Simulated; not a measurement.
# Cr2Te3: parallel and opposed starts, part 4 of 4

Wanted: the moments of Cr2Te3 and the energy of each order that was tried.

Plane-wave spin-polarised DFT; first run at PBEsol with U = 3.5 eV on Cr d; each input names its own settings.

So far, largest site moment (μB): step 2 (run 1 (ferro ++++++++)) 3.61; step 3 (order 2, typed as ferri ++−+−−−−) 3.65; step 4 (order 3, typed as antiferro +−−+−+−+) 3.64; step 5 (start 4: antiferro q=(0,0,1/2) +−+−−++−+−+−−++−) 3.65.

## (6) Order 5, typed as antiferro q=(0,1/2,0) +−+−+−+−+−+−+−+−

Level of this step: PBEsol with U = 3.5 eV on Cr d; plane-wave spin-polarised DFT, collinear, default PAW files, self-consistent single point.

A self-consistent run from these starting moments shows which magnetic state they lead to.

The shells start from the occupation matrices of the lowest run so far, in the hope that the orders share one orbital state.

This order needs a doubled cell of 40 atoms.

This run holds the same structure in another cell (b 6.814 → 13.628 Å, c 24.146 → 12.073 Å).

input.yaml

```yaml
crystal:
  lattice:
    - [6.814, 0.0, 0.0]
    - [-6.814, 11.8021942028, 0.0]
    - [0.0, 0.0, 12.073]
  atoms:
    - { symbol: Cr, position: [0.3333333333, 0.3333333334, 0.25], spin: 3.0 }
    - { symbol: Cr, position: [0.3333333333, 0.8333333333, 0.25], spin: -3.0 }
    - { symbol: Cr, position: [0.6666666667, 0.1666666666, 0.75], spin: 3.0 }
    - { symbol: Cr, position: [0.6666666667, 0.6666666666, 0.75], spin: -3.0 }
    - { symbol: Cr, position: [0.0, 0.0, 0.0], spin: 3.0 }
    - { symbol: Cr, position: [0.0, 0.5, 0.0], spin: -3.0 }
    - { symbol: Cr, position: [0.0, 0.0, 0.5], spin: 3.0 }
    - { symbol: Cr, position: [0.0, 0.5, 0.5], spin: -3.0 }
    - { symbol: Cr, position: [0.3333333333, 0.3333333334, 0.0], spin: 3.0 }
    - { symbol: Cr, position: [0.3333333333, 0.8333333333, 0.0], spin: -3.0 }
    - { symbol: Cr, position: [0.3333333333, 0.3333333334, 0.5], spin: 3.0 }
    - { symbol: Cr, position: [0.3333333333, 0.8333333333, 0.5], spin: -3.0 }
    - { symbol: Cr, position: [0.6666666667, 0.1666666666, 0.0], spin: 3.0 }
    - { symbol: Cr, position: [0.6666666667, 0.6666666666, 0.0], spin: -3.0 }
    - { symbol: Cr, position: [0.6666666667, 0.1666666666, 0.5], spin: 3.0 }
    - { symbol: Cr, position: [0.6666666667, 0.6666666666, 0.5], spin: -3.0 }
    - { symbol: Te, position: [0.3400333333, 0.0014833334, 0.372] }
    - { symbol: Te, position: [0.3400333333, 0.5014833333, 0.372] }
    - { symbol: Te, position: [0.9970333333, 0.1685333334, 0.372] }
    - { symbol: Te, position: [0.9970333333, 0.6685333334, 0.372] }
    - { symbol: Te, position: [0.6629333333, 0.3299833334, 0.372] }
    - { symbol: Te, position: [0.6629333333, 0.8299833334, 0.372] }
    - { symbol: Te, position: [0.9970333333, 0.3299833334, 0.128] }
    - { symbol: Te, position: [0.9970333333, 0.8299833334, 0.128] }
    - { symbol: Te, position: [0.6629333333, 0.0014833334, 0.128] }
    - { symbol: Te, position: [0.6629333333, 0.5014833333, 0.128] }
    - { symbol: Te, position: [0.3400333333, 0.1685333334, 0.128] }
    - { symbol: Te, position: [0.3400333333, 0.6685333334, 0.128] }
    - { symbol: Te, position: [0.6599666667, 0.4985166666, 0.628] }
    - { symbol: Te, position: [0.6599666667, 0.9985166666, 0.628] }
    - { symbol: Te, position: [0.0029666667, 0.3314666666, 0.628] }
    - { symbol: Te, position: [0.0029666667, 0.8314666666, 0.628] }
    - { symbol: Te, position: [0.3370666667, 0.1700166666, 0.628] }
    - { symbol: Te, position: [0.3370666667, 0.6700166666, 0.628] }
    - { symbol: Te, position: [0.0029666667, 0.1700166666, 0.872] }
    - { symbol: Te, position: [0.0029666667, 0.6700166666, 0.872] }
    - { symbol: Te, position: [0.3370666667, 0.4985166666, 0.872] }
    - { symbol: Te, position: [0.3370666667, 0.9985166666, 0.872] }
    - { symbol: Te, position: [0.6599666667, 0.3314666666, 0.872] }
    - { symbol: Te, position: [0.6599666667, 0.8314666666, 0.872] }
magnetization:
  spin_polarized: true
kpoints:
  mp_grid: { grid: [6, 3, 4] }
hamiltonian:
  xc: pbesol
  hubbard:
    occupation_matrices:
      a0_more:
        matrix:
          - [0.9704, 0.0, 0.0, 0.0, 0.0]
          - [0.0, 0.8515, 0.0, 0.0949, 0.0]
          - [0.0, 0.0, 0.8515, 0.0, -0.0949]
          - [0.0, 0.0949, 0.0, 0.8951, 0.0]
          - [0.0, 0.0, -0.0949, 0.0, 0.8951]
      a0_less:
        matrix:
          - [0.0752, 0.0, 0.0, 0.0, 0.0]
          - [0.0, 0.139, 0.0, -0.0659, 0.0]
          - [0.0, 0.0, 0.139, 0.0, 0.0659]
          - [0.0, -0.0659, 0.0, 0.1045, 0.0]
          - [0.0, 0.0, 0.0659, 0.0, 0.1045]
      a1_more:
        matrix:
          - [0.9704, 0.0, 0.0, 0.0, 0.0]
          - [0.0, 0.8515, 0.0, 0.0949, 0.0]
          - [0.0, 0.0, 0.8515, 0.0, -0.0949]
          - [0.0, 0.0949, 0.0, 0.8951, 0.0]
          - [0.0, 0.0, -0.0949, 0.0, 0.8951]
      a1_less:
        matrix:
          - [0.0752, 0.0, 0.0, 0.0, 0.0]
          - [0.0, 0.139, 0.0, -0.0659, 0.0]
          - [0.0, 0.0, 0.139, 0.0, 0.0659]
          - [0.0, -0.0659, 0.0, 0.1045, 0.0]
          - [0.0, 0.0, 0.0659, 0.0, 0.1045]
      a2_more:
        matrix:
          - [0.9831, 0.0, 0.0, 0.0, 0.0]
          - [0.0, 0.8113, 0.0, -0.1094, -0.0138]
          - [0.0, 0.0, 0.8113, -0.0138, 0.1094]
          - [0.0, -0.1094, -0.0138, 0.9095, 0.0]
          - [0.0, -0.0138, 0.1094, 0.0, 0.9095]
      a2_less:
        matrix:
          - [0.0419, 0.0, 0.0, 0.0, 0.0]
          - [0.0, 0.1323, 0.0, 0.065, 0.0083]
          - [0.0, 0.0, 0.1323, 0.0083, -0.065]
          - [0.0, 0.065, 0.0083, 0.0867, 0.0]
          - [0.0, 0.0083, -0.065, 0.0, 0.0867]
      a3_more:
        matrix:
          - [0.9831, 0.0, 0.0, 0.0, 0.0]
          - [0.0, 0.8113, 0.0, -0.1094, 0.0138]
          - [0.0, 0.0, 0.8113, 0.0138, 0.1094]
          - [0.0, -0.1094, 0.0138, 0.9095, 0.0]
          - [0.0, 0.0138, 0.1094, 0.0, 0.9095]
      a3_less:
        matrix:
          - [0.0419, 0.0, 0.0, 0.0, 0.0]
          - [0.0, 0.1323, 0.0, 0.065, -0.0083]
          - [0.0, 0.0, 0.1323, -0.0083, -0.065]
          - [0.0, 0.065, -0.0083, 0.0867, 0.0]
          - [0.0, -0.0083, -0.065, 0.0, 0.0867]
      a4_more:
        matrix:
          - [0.9778, 0.0, 0.0, 0.0, 0.0]
          - [0.0, 0.8066, 0.0, -0.1191, 0.008]
          - [0.0, 0.0, 0.8066, 0.008, 0.1191]
          - [0.0, -0.1191, 0.008, 0.9033, 0.0]
          - [0.0, 0.008, 0.1191, 0.0, 0.9033]
      a4_less:
        matrix:
          - [0.0549, 0.0, 0.0, 0.0, 0.0]
          - [0.0, 0.1542, 0.0, 0.0733, -0.0047]
          - [0.0, 0.0, 0.1542, -0.0047, -0.0733]
          - [0.0, 0.0733, -0.0047, 0.1008, 0.0]
          - [0.0, -0.0047, -0.0733, 0.0, 0.1008]
      a5_more:
        matrix:
          - [0.9778, 0.0, 0.0, 0.0, 0.0]
          - [0.0, 0.8066, 0.0, -0.1191, -0.008]
          - [0.0, 0.0, 0.8066, -0.008, 0.1191]
          - [0.0, -0.1191, -0.008, 0.9033, 0.0]
          - [0.0, -0.008, 0.1191, 0.0, 0.9033]
      a5_less:
        matrix:
          - [0.0549, 0.0, 0.0, 0.0, 0.0]
          - [0.0, 0.1542, 0.0, 0.0733, 0.0047]
          - [0.0, 0.0, 0.1542, 0.0047, -0.0733]
          - [0.0, 0.0733, 0.0047, 0.1008, 0.0]
          - [0.0, 0.0047, -0.0733, 0.0, 0.1008]
      a6_more:
        matrix:
          - [0.9778, 0.0, 0.0, 0.0, 0.0]
          - [0.0, 0.8066, 0.0, -0.1191, 0.008]
          - [0.0, 0.0, 0.8066, 0.008, 0.1191]
          - [0.0, -0.1191, 0.008, 0.9033, 0.0]
          - [0.0, 0.008, 0.1191, 0.0, 0.9033]
      a6_less:
        matrix:
          - [0.0549, 0.0, 0.0, 0.0, 0.0]
          - [0.0, 0.1542, 0.0, 0.0733, -0.0047]
          - [0.0, 0.0, 0.1542, -0.0047, -0.0733]
          - [0.0, 0.0733, -0.0047, 0.1008, 0.0]
          - [0.0, -0.0047, -0.0733, 0.0, 0.1008]
      a7_more:
        matrix:
          - [0.9778, 0.0, 0.0, 0.0, 0.0]
          - [0.0, 0.8066, 0.0, -0.1191, -0.008]
          - [0.0, 0.0, 0.8066, -0.008, 0.1191]
          - [0.0, -0.1191, -0.008, 0.9033, 0.0]
          - [0.0, -0.008, 0.1191, 0.0, 0.9033]
      a7_less:
        matrix:
          - [0.0549, 0.0, 0.0, 0.0, 0.0]
          - [0.0, 0.1542, 0.0, 0.0733, 0.0047]
          - [0.0, 0.0, 0.1542, 0.0047, -0.0733]
          - [0.0, 0.0733, 0.0047, 0.1008, 0.0]
          - [0.0, 0.0047, -0.0733, 0.0, 0.1008]
    sites:
      - { site: 0, l: d, u_eff: 3.5, starting_ns: [{ spin: up, occupation_matrix: a0_more }, { spin: down, occupation_matrix: a0_less }] }
      - { site: 1, l: d, u_eff: 3.5, starting_ns: [{ spin: up, occupation_matrix: a0_less }, { spin: down, occupation_matrix: a0_more }] }
      - { site: 2, l: d, u_eff: 3.5, starting_ns: [{ spin: up, occupation_matrix: a1_more }, { spin: down, occupation_matrix: a1_less }] }
      - { site: 3, l: d, u_eff: 3.5, starting_ns: [{ spin: up, occupation_matrix: a1_less }, { spin: down, occupation_matrix: a1_more }] }
      - { site: 4, l: d, u_eff: 3.5, starting_ns: [{ spin: up, occupation_matrix: a2_more }, { spin: down, occupation_matrix: a2_less }] }
      - { site: 5, l: d, u_eff: 3.5, starting_ns: [{ spin: up, occupation_matrix: a2_less }, { spin: down, occupation_matrix: a2_more }] }
      - { site: 6, l: d, u_eff: 3.5, starting_ns: [{ spin: up, occupation_matrix: a3_more }, { spin: down, occupation_matrix: a3_less }] }
      - { site: 7, l: d, u_eff: 3.5, starting_ns: [{ spin: up, occupation_matrix: a3_less }, { spin: down, occupation_matrix: a3_more }] }
      - { site: 8, l: d, u_eff: 3.5, starting_ns: [{ spin: up, occupation_matrix: a4_more }, { spin: down, occupation_matrix: a4_less }] }
      - { site: 9, l: d, u_eff: 3.5, starting_ns: [{ spin: up, occupation_matrix: a4_less }, { spin: down, occupation_matrix: a4_more }] }
      - { site: 10, l: d, u_eff: 3.5, starting_ns: [{ spin: up, occupation_matrix: a5_more }, { spin: down, occupation_matrix: a5_less }] }
      - { site: 11, l: d, u_eff: 3.5, starting_ns: [{ spin: up, occupation_matrix: a5_less }, { spin: down, occupation_matrix: a5_more }] }
      - { site: 12, l: d, u_eff: 3.5, starting_ns: [{ spin: up, occupation_matrix: a6_more }, { spin: down, occupation_matrix: a6_less }] }
      - { site: 13, l: d, u_eff: 3.5, starting_ns: [{ spin: up, occupation_matrix: a6_less }, { spin: down, occupation_matrix: a6_more }] }
      - { site: 14, l: d, u_eff: 3.5, starting_ns: [{ spin: up, occupation_matrix: a7_more }, { spin: down, occupation_matrix: a7_less }] }
      - { site: 15, l: d, u_eff: 3.5, starting_ns: [{ spin: up, occupation_matrix: a7_less }, { spin: down, occupation_matrix: a7_more }] }
    projectors: ortho-atomic
scf:
  occupations: { method: fermi_dirac, width: 0.05 }
  lower_state_search: "off"
checkpoint:
  write: ground.run
  compress: false
  write_wavefunctions: false
  write_every: 100000
```

On the command line:

```sh
$ dft run input.yaml --threads 32 --pin off --max-ram 92160MiB --backend cuda --events-out ev --progress --plain --runs-dir out --max-vram 78GiB
```

Numbers of over 12 decimals in the logs are rounded to 6 here.

The program printed:

```text
[...]
Crystal: 40 atoms, lattice volume = 970.912 Å³
Basis set: ecut = 420 eV, 19049 PW (Γ)
Bands: 394, of which v1, the nominal top of the filled ones, is band 304 counted from 1 (303 counted from 0)
Symmetry: 2 space group operations
[...]
k-points: 28 of 72 (time reversal used)
[...]
Free energy (F): -219197.136679 eV
[...]
Internal energy: -219197.043522 eV  (E = F + TS)
E sigma→0 (E₀):  -219197.090100 eV
Entropy (-TS):   -0.093156 eV (-2.329 meV/atom)
Fermi energy:    10.967889 eV
[...]
--- Specified on-site occupations, and those of the state reported ---
  electrons in the specified blocks: 79.4216 specified, 79.1084 found
[...]
and 24 further, of a largest change up to 0.0171
Occupation matrices written to <dir>
[key lines of the parts left out:]
SCF converged after 17 iterations
Magnetization: -0.0000 μB (304.0000 up, 304.0000 down)
```

Elapsed: 13 s, on 1 × NVIDIA GB200 with 32 threads of Arm Neoverse V2, shared host; peak memory 4.8 GiB; 3.4 min of CPU time.

The program warns that the typed orbital occupations were not kept in this run.

The run ends antiferromagnetic, with moments up to 3.60 μB, 24.4 meV an atom above the first run in free energy.

## (7) Energies of the orders

Lowest of the starts tried; no proof of the ground state. Ranking, by row:

| typed order | final state | order kept | energy over the lowest (meV an atom) | energy (meV a magnetic atom) | largest moment (μB) | net moment (μB a cell) | atoms |
| --- | --- | --- | --- | --- | --- | --- | --- |
| ferro ++++++++ | ferromagnetic | yes | 0 | 0 | 3.608 | 25.18 | 20 |
| antiferro +--+-+-+ | antiferromagnetic | yes | 14.29 | 35.72 | 3.64 | 0 | 20 |
| antiferro q=(0,0,1/2) +-+--++-+-+--++- | antiferromagnetic | yes | 19.21 | 48.02 | 3.645 | 0 | 40 |
| antiferro q=(0,1/2,0) +-+-+-+-+-+-+-+- | antiferromagnetic | yes | 24.43 | 61.08 | 3.603 | 0 | 40 |
| ferri ++-+---- | ferrimagnetic | yes | 44.06 | 110.2 | 3.649 | -5.351 | 20 |

## (8) Against a Heisenberg model

Couplings from a run on the lowest state (constrained moments), the nearest shells, then any above a tenth of the largest J:

| pair | distance (Å) | mean J (meV) | range within the shell (meV) |
| --- | --- | --- | --- |
| Cr–Cr | 3.02 | -1.99 | 0 |
| Cr–Cr | 3.93 | 10.6 | 0.77 |
| Cr–Cr | 4.96 | 6.23 | 0.27 |
| Cr–Cr | 6.04 | 2.10 | 3.8 |

With E = −Σ J e·e over ordered pairs, summed pair by pair out to 6.81 Å, the orders cost (meV a magnetic atom):

| typed order | self-consistent | from the couplings |
| --- | --- | --- |
| ferro ++++++++ | 0.0 | 0.0 |
| antiferro +--+-+-+ | 35.7 | 41.7 |
| antiferro q=(0,0,1/2) +-+--++-+-+--++- | 48.0 | 61.2 |
| antiferro q=(0,1/2,0) +-+-+-+-+-+-+-+- | 61.1 | 76.4 |
| ferri ++-+---- | 110.2 | 83.8 |

## (9) Summary of results

```
lowest state found                : ferromagnetic (typed ferro ++++++++)
largest site moment in that state : 3.61 μB
net moment a cell in that state   : 25.2 μB
next state                        : antiferromagnetic, 35.7 meV a magnetic atom higher
```

**Reading.** Of the runs that finished, the ferromagnetic state from the start «ferro ++++++++» lies lowest, with moments up to 3.61 μB, 36 meV a magnetic atom below the next, an antiferromagnetic state. The moments on Cr change by no more than 5 % between the orders, so they keep their size. A coupling run on the lowest state with moments reads a negative rotation (-25 meV a cell at q = (0.00, 0.00, -0.50) of its cell, a point of a coarse mesh), so another order, collinear or not, may lie lower; for orders in the ranking the self-consistent energies outweigh this reading. Some runs did not keep the orbital occupations they were started from; how far that moves their energies was not tested. The couplings rank the orders as the self-consistent runs do; the largest miss is 26.4 meV, on an order at 110 meV.

What this leaves open: Only free energies at a smearing of 0.05 eV are compared; with states at the Fermi level the differences shift at zero width. Only 5 distinct collinear end states were compared; further patterns, canted and longer-period orders are not in the ranking. The cell is a database entry; whether it is the phase that this substance takes at low temperature was not checked, so the results belong to this structure alone. This state has no gap, for one spin at least. Whether the real crystal is a metal was not checked: correlation or a distortion that this level or cell lacks can open a gap in such compounds, and a U can create order in a metal.

[Logs and program files are shortened in this print: banners, set-up blocks, solver, clock and traceback lines can be left out without a mark of their own.]

[Logs are printed without paths, hosts, clocks, repeated set-up lines and the standing remarks that a program may print on its own settings, such as how far it seeks lower states.]

[Hosts, paths, dates, database ids (printed as entryN), source tags and the programs' standing remarks are cut or masked in the printed files.]

[Where a cell is said to come from a database of computed structures, the database is the Materials Project.]
